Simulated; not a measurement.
An input for the program (ZrTiO4 (P2_12_12)):

```yaml
crystal:
  lattice:
    - [4.74274337, 0.0, 0.0]
    - [0.0, 5.10380047, 0.0]
    - [0.0, 0.0, 5.65073233]
  atoms:
    - { symbol: Zr, position: [0.0, 0.5, 0.42203222] }
    - { symbol: Zr, position: [0.5, 0.0, 0.57796778] }
    - { symbol: Ti, position: [0.0, 0.0, 0.07107427] }
    - { symbol: Ti, position: [0.5, 0.5, 0.92892573] }
    - { symbol: O, position: [0.73671485, 0.17688986, 0.87517424] }
    - { symbol: O, position: [0.76328515, 0.67688986, 0.12482576] }
    - { symbol: O, position: [0.23671485, 0.32311014, 0.12482576] }
    - { symbol: O, position: [0.26328515, 0.82311014, 0.87517424] }
    - { symbol: O, position: [0.28320287, 0.33981253, 0.64871139] }
    - { symbol: O, position: [0.21679713, 0.83981253, 0.35128861] }
    - { symbol: O, position: [0.78320287, 0.16018747, 0.35128861] }
    - { symbol: O, position: [0.71679713, 0.66018747, 0.64871139] }
kpoints:
  mp_grid: { grid: [4, 4, 4] }
hamiltonian:
  xc: lda
  pseudopotentials: { kind: paw, paw: { folder: soft_1 }, xc_functional: pbe }
scf:
  occupations: { method: fixed }
gw:
  n_empty_bands: 348
  ecut_chi: 108
  qp_bands: [v4, c4]
  qp_kpoints: band_edges
  screening: { model: godby_needs }
```

```sh
dft run input.yaml --threads 3 --pin off --max-ram 92160MiB --backend cuda --events-out ev --progress --plain --runs-dir out --devices 1 --max-vram 13GiB
```

Estimate wall time and host memory on 1 × NVIDIA H100 80GB HBM3 (shared by 6 runs) with 3 threads of AMD EPYC 7R13 (Zen 3), shared host.

It took 3.2 min; on shared hardware allow 96 s to 6.4 min. Peak host memory was 3.0 GiB. The sizes that set the cost: 2673 plane waves a state, 27 irreducible k points, 396 bands summed, 353 plane waves in the screening and 10 SCF cycles.

The screening grows as filled bands × empty bands × pairs of k points, times the square of the screening basis for the matrix.

[Paths, hosts, dates, memory and timing lines, banners, echoed tables and standing remarks are left out of the program output.]

[Logs are printed without paths, hosts, clocks, repeated set-up lines and the standing remarks that a program may print on its own settings, such as how far it seeks lower states.]

[Runs of the session that timed out or met a known fault of the program may be left out.]

[Cells called generated may have been cut or substituted from an entry of the Crystallography Open Database or the Materials Project.]

[Hosts, paths, dates, database ids (printed as entryN), source tags and the programs' standing remarks are cut or masked in the printed files.]
